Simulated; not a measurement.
# Bands by layer and vacuum level of bilayer T-VSe2, part 3 of 3

Aim: the bands that angle-resolved photoemission would see on bilayer T-VSe2, and the vacuum level. The plain 1×1 cell leaves out the charge-density wave that the real sheet forms.

DFT, PBEsol, plane-wave PAW, default files, scalar-relativistic (the session's first sound run).

So far, work function, upper face (eV): step 3 (relaxation, PBEsol) 5.06; step 4 (bands by layer, PBEsol) 5.13; step 6 (with LDA) 5.36.

The database entry behind the starting cell differs from later determinations by our own check (c about 0.5 % long), so it need not match the best structure at ambient conditions.

## (7) Constant-energy maps

This step: DFT, PBEsol, plane-wave PAW, default files, scalar-relativistic.

Analysers record intensity over the zone at fixed energy, so the same weights are taken on a square grid of wave vectors.

input.yaml

```yaml
crystal:
  lattice:
    - [3.3550000002, 0.0, 0.0]
    - [-1.6775000001, 2.9055152298, 0.0]
    - [0.0, 0.0, 24.201]
  atoms:
    - { symbol: Se, position: [0.3333333333, 0.6666666667, 0.6805014019] }
    - { symbol: V, position: [0.0, 0.0, 0.6166225965], spin: 2.0 }
    - { symbol: Se, position: [0.6666666667, 0.3333333333, 0.5536621722] }
    - { symbol: Se, position: [0.3333333333, 0.6666666667, 0.4463378278] }
    - { symbol: V, position: [0.0, 0.0, 0.3833774035], spin: 2.0 }
    - { symbol: Se, position: [0.6666666667, 0.3333333333, 0.3194985981] }
magnetization:
  spin_polarized: true
kpoints:
  mp_grid: { grid: [12, 12, 1] }
scf:
  occupations: { method: fermi_dirac, width: 0.02 }
  n_extra_bands: 8
hamiltonian:
  xc: pbesol
  pseudopotentials: { kind: paw }
output:
  forces: true
  write_potential: true
  volumetric_format: []
  eigenstates:
    kpoints:
      - [0.2839532, -0.2620913, 0.0]
      - [0.3436237, -0.2919266, 0.0]
      - [0.4032943, -0.3217619, 0.0]
      - [0.4629649, -0.3515972, 0.0]
      - [-0.4773646, -0.3814325, 0.0]
      - [-0.417694, -0.4112678, 0.0]
      # [... 161 more points ...]
      - [-0.0596706, 0.0298353, 0.0]
      - [0.0, 0.0, 0.0]
    e_range: [-3.0, 1.5]
    unfold:
      supercell_matrix: [[1, 0, 0], [0, 1, 0], [0, 0, 1]]
      layers:
        axis: 3
        edges: [0.154216, 0.414857, 0.414957, 0.585042, 0.585142, 0.845784]
```

Run with:

```bash
dft run input.yaml --threads 4 --pin off --max-ram 14336MiB --backend cpu --events-out ev --progress --plain --runs-dir out
```

It took 49 s on 4 threads of Arm Neoverse V1, shared host; peak memory 2 GiB; 3.2 min of CPU time.

Numbers from this step:

* free energy: -27471.6041 eV
* energy at zero smearing: -27471.6025 eV
* smearing term TS: 0.003337 eV
* Fermi energy: 2.914 eV
* magnetization: 1.128 μB
* absolute magnetization: 1.485 μB
* site moments: -0.03344, 0.5399, -0.02524, -0.02524, 0.5399, -0.03344 μB
* work function, upper face: 5.128 eV
* work function, lower face: 5.128 eV

A(k, E = -0.30 eV), top over kx and ky. Zero: Fermi level; centre [0, 0, 0]; axes [1, 0, 0], [0, 1, 0].

Ten even steps from '_' (0.39 eV⁻¹) to '@' (3.80 eV⁻¹):
```
--------::..______..----------..______..::--------
------..__________..::--::--::..__________..------
----::____________..::--::--::..____________::----
----::____________..::--::--::..____________::----
------::..________..::--::--::..________..::------
--------::..______..----------..______..::--------
------------::....::----------::....::------------
------::::------------------------------::::------
::::------::--------------------------::------::::
__..::--------------==========--------------::..__
______..::--------====++##++====--------::..______
__________::------==**@@@@@@**==------::__________
__________..------==##@@@@@@##==------..__________
__________::------==**@@@@@@**==------::__________
______..::--------====++##++====--------::..______
__..::--------------==========--------------::..__
::::------::--------------------------::------::::
------::::------------------------------::::------
------------::....::----------::....::------------
--------::..______..----------..______..::--------
------::..________..::--::--::..________..::------
----::____________..::--::--::..____________::----
----::____________..::--::--::..____________::----
------..__________..::--::--::..__________..------
--------::..______..----------..______..::--------
```
Columns: kx (Å⁻¹) from -1.34 to 1.34; rows upwards: ky (Å⁻¹) from -1.34 to 1.34.

A(k, E = -0.80 eV), top over kx and ky. Zero: Fermi level; centre [0, 0, 0]; axes [1, 0, 0], [0, 1, 0].

Values in eV⁻¹, 12 rows by 16 columns, each cell a mean:
```
1.24 0.60 0.33 0.25 0.22 0.23 0.35 1.20 1.20 0.35 0.23 0.22 0.25 0.33 0.60 1.24
0.95 0.42 0.25 0.21 0.20 0.22 0.34 1.22 1.22 0.34 0.22 0.20 0.21 0.25 0.42 0.95
1.45 0.90 0.46 0.30 0.24 0.25 0.37 1.21 1.21 0.37 0.25 0.24 0.30 0.46 0.90 1.45
0.86 1.32 1.49 1.03 0.59 0.48 0.68 1.50 1.50 0.68 0.48 0.59 1.03 1.49 1.32 0.86
0.28 0.36 0.67 1.18 1.49 1.55 1.87 2.76 2.76 1.87 1.55 1.49 1.18 0.67 0.36 0.28
0.21 0.22 0.26 0.40 0.82 2.05 3.29 3.07 3.07 3.29 2.05 0.82 0.40 0.26 0.22 0.21
0.21 0.22 0.26 0.40 0.82 2.05 3.29 3.07 3.07 3.29 2.05 0.82 0.40 0.26 0.22 0.21
0.28 0.36 0.67 1.18 1.49 1.55 1.87 2.76 2.76 1.87 1.55 1.49 1.18 0.67 0.36 0.28
0.86 1.32 1.49 1.03 0.59 0.48 0.68 1.50 1.50 0.68 0.48 0.59 1.03 1.49 1.32 0.86
1.45 0.90 0.46 0.30 0.24 0.25 0.37 1.21 1.21 0.37 0.25 0.24 0.30 0.46 0.90 1.45
0.95 0.42 0.25 0.21 0.20 0.22 0.34 1.22 1.22 0.34 0.22 0.20 0.21 0.25 0.42 0.95
1.24 0.60 0.33 0.25 0.22 0.23 0.35 1.20 1.20 0.35 0.23 0.22 0.25 0.33 0.60 1.24
```
Columns: kx (Å⁻¹) from -1.34 to 1.34; rows upwards: ky (Å⁻¹) from -1.34 to 1.34.

Levels are drawn here with a half width of 0.2 eV, so heights of A(k,E) don't compare between steps with other widths.

In the map at -0.30 eV the intensity peaks 0.16 Å⁻¹ from the map's centre (the map runs past the first zone), and 64 % of the points pass 30 % of that peak; the grid step of 0.11 Å⁻¹ is coarse against sharp contours.

## (8) Results

```
work function : 5.13 eV
```

In words: The Fermi level of bilayer T-VSe2 lies 5.13 eV below the vacuum. At 21.2 eV the valence spectrum has its highest listed peaks within 10.8 eV at 1.8 eV (Se 4p), 2.5 eV (Se 4p), 3.0 eV (Se 4p), 4.5 eV (Se 4p) and 5.1 eV (Se 4p). At 1486.7 eV the valence spectrum has its highest listed peaks within 13 eV at 1.8 eV (Se 4p), 2.5 eV (Se 4p), 3.0 eV (Se 4p), 4.5 eV (Se 4p) and 12.7 eV (Se 4s). The shell named is the one with most of the intensity, cross sections included, not always the one with most states there. In the main run, from 1486.7 eV towards hard X-rays the Se 4s share grows by 31 points, as its cross section falls more slowly with photon energy than those of the shells it gains on. With LDA, the work function moves from 5.13 to 5.36 eV. The state is magnetic, reached from one typed start. This material forms a charge-density wave below an ordering temperature, which the 1×1 cell can't hold. The in-plane lattice is the parent's, not this functional's own. Small or evenly spaced maxima in the DOS and spectra can be ripples of the k-mesh.

[Logs are printed without paths, hosts, clocks, repeated set-up lines and the standing remarks that a program may print on its own settings, such as how far it seeks lower states.]

[Hosts, paths, dates, database ids (printed as entryN), source tags and the programs' standing remarks are cut or masked in the printed files.]

[Maps of the electrostatic potential energy from the program leave out the sawtooth potential of an applied field or a dipole correction, so their vacuum need not be flat; work functions include it.]
